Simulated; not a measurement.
In doubt: one-shot GW on d or f shells is unsure, so the values of those runs are not to be relied on; masses and optical values from hybrid runs of this build are listed as unsure (in some of the runs), which bears on the screening that GW takes from such a start.

CsCu2I3 (Cmcm), computed twice by G0W0.

```yaml
crystal:
  lattice:
    - [5.27395, -6.58625, 0.00000]
    - [5.27395, 6.58625, 0.00000]
    - [0.00000, 0.00000, 6.09718]
  atoms:
    - { symbol: Cs, position: [0.32780, 0.67220, 0.25000] }
    - { symbol: Cs, position: [0.67220, 0.32780, 0.75000] }
    - { symbol: Cu, position: [0.85100, 0.85100, 0.00000] }
    - { symbol: Cu, position: [0.14900, 0.14900, 0.50000] }
    - { symbol: Cu, position: [0.14900, 0.14900, 0.00000] }
    - { symbol: Cu, position: [0.85100, 0.85100, 0.50000] }
    - { symbol: I, position: [0.87960, 0.12040, 0.25000] }
    - { symbol: I, position: [0.12040, 0.87960, 0.75000] }
    - { symbol: I, position: [0.83600, 0.59800, 0.25000] }
    - { symbol: I, position: [0.16400, 0.40200, 0.75000] }
    - { symbol: I, position: [0.59800, 0.83600, 0.75000] }
    - { symbol: I, position: [0.40200, 0.16400, 0.25000] }
```

The cell and positions come from the Crystallography Open Database and are kept as given unless a step says otherwise. Spin-orbit coupling is left out unless a run names it. PAW set soft_2, made with PBE.

The first (start r2SCAN, 2×2×2 mesh, 447 empty bands, screening to 60 eV; 1 × NVIDIA GB200 (shared by 2 runs) with 24 threads of Arm Neoverse V2, shared host) gave, on its mesh: starting gap 2.50 eV, G0W0 gap 3.63 eV, RPA ε∞ (mean) 3.88, 8.4 s.

Question: The second changes start from r2SCAN to HSE06. What does it give?

It gave: starting gap 3.36 eV, G0W0 gap 3.94 eV, RPA ε∞ (mean) 3.47, 31 s. The G0W0 gap moves by +0.32 eV, +0.87 eV from the start and −0.55 eV from the correction. Σc changes by −1.39 eV at the valence top and +0.10 eV at the conduction bottom, and Σx − Vxc between them by −2.04 eV.

Limits: not at the basis limit; d shell near the gap, gap tends to lie low; no spin-orbit coupling; coarse k mesh.

[Paths, hosts, dates, memory and timing lines, banners, echoed tables and standing remarks are left out of the program output.]

[Logs are printed without paths, hosts, clocks, repeated set-up lines and the standing remarks that a program may print on its own settings, such as how far it seeks lower states.]

[Runs of the session that timed out or met a known fault of the program may be left out.]

[Cells called generated may have been cut or substituted from an entry of the Crystallography Open Database or the Materials Project.]

[Hosts, paths, dates, database ids (printed as entryN), source tags and the programs' standing remarks are cut or masked in the printed files.]
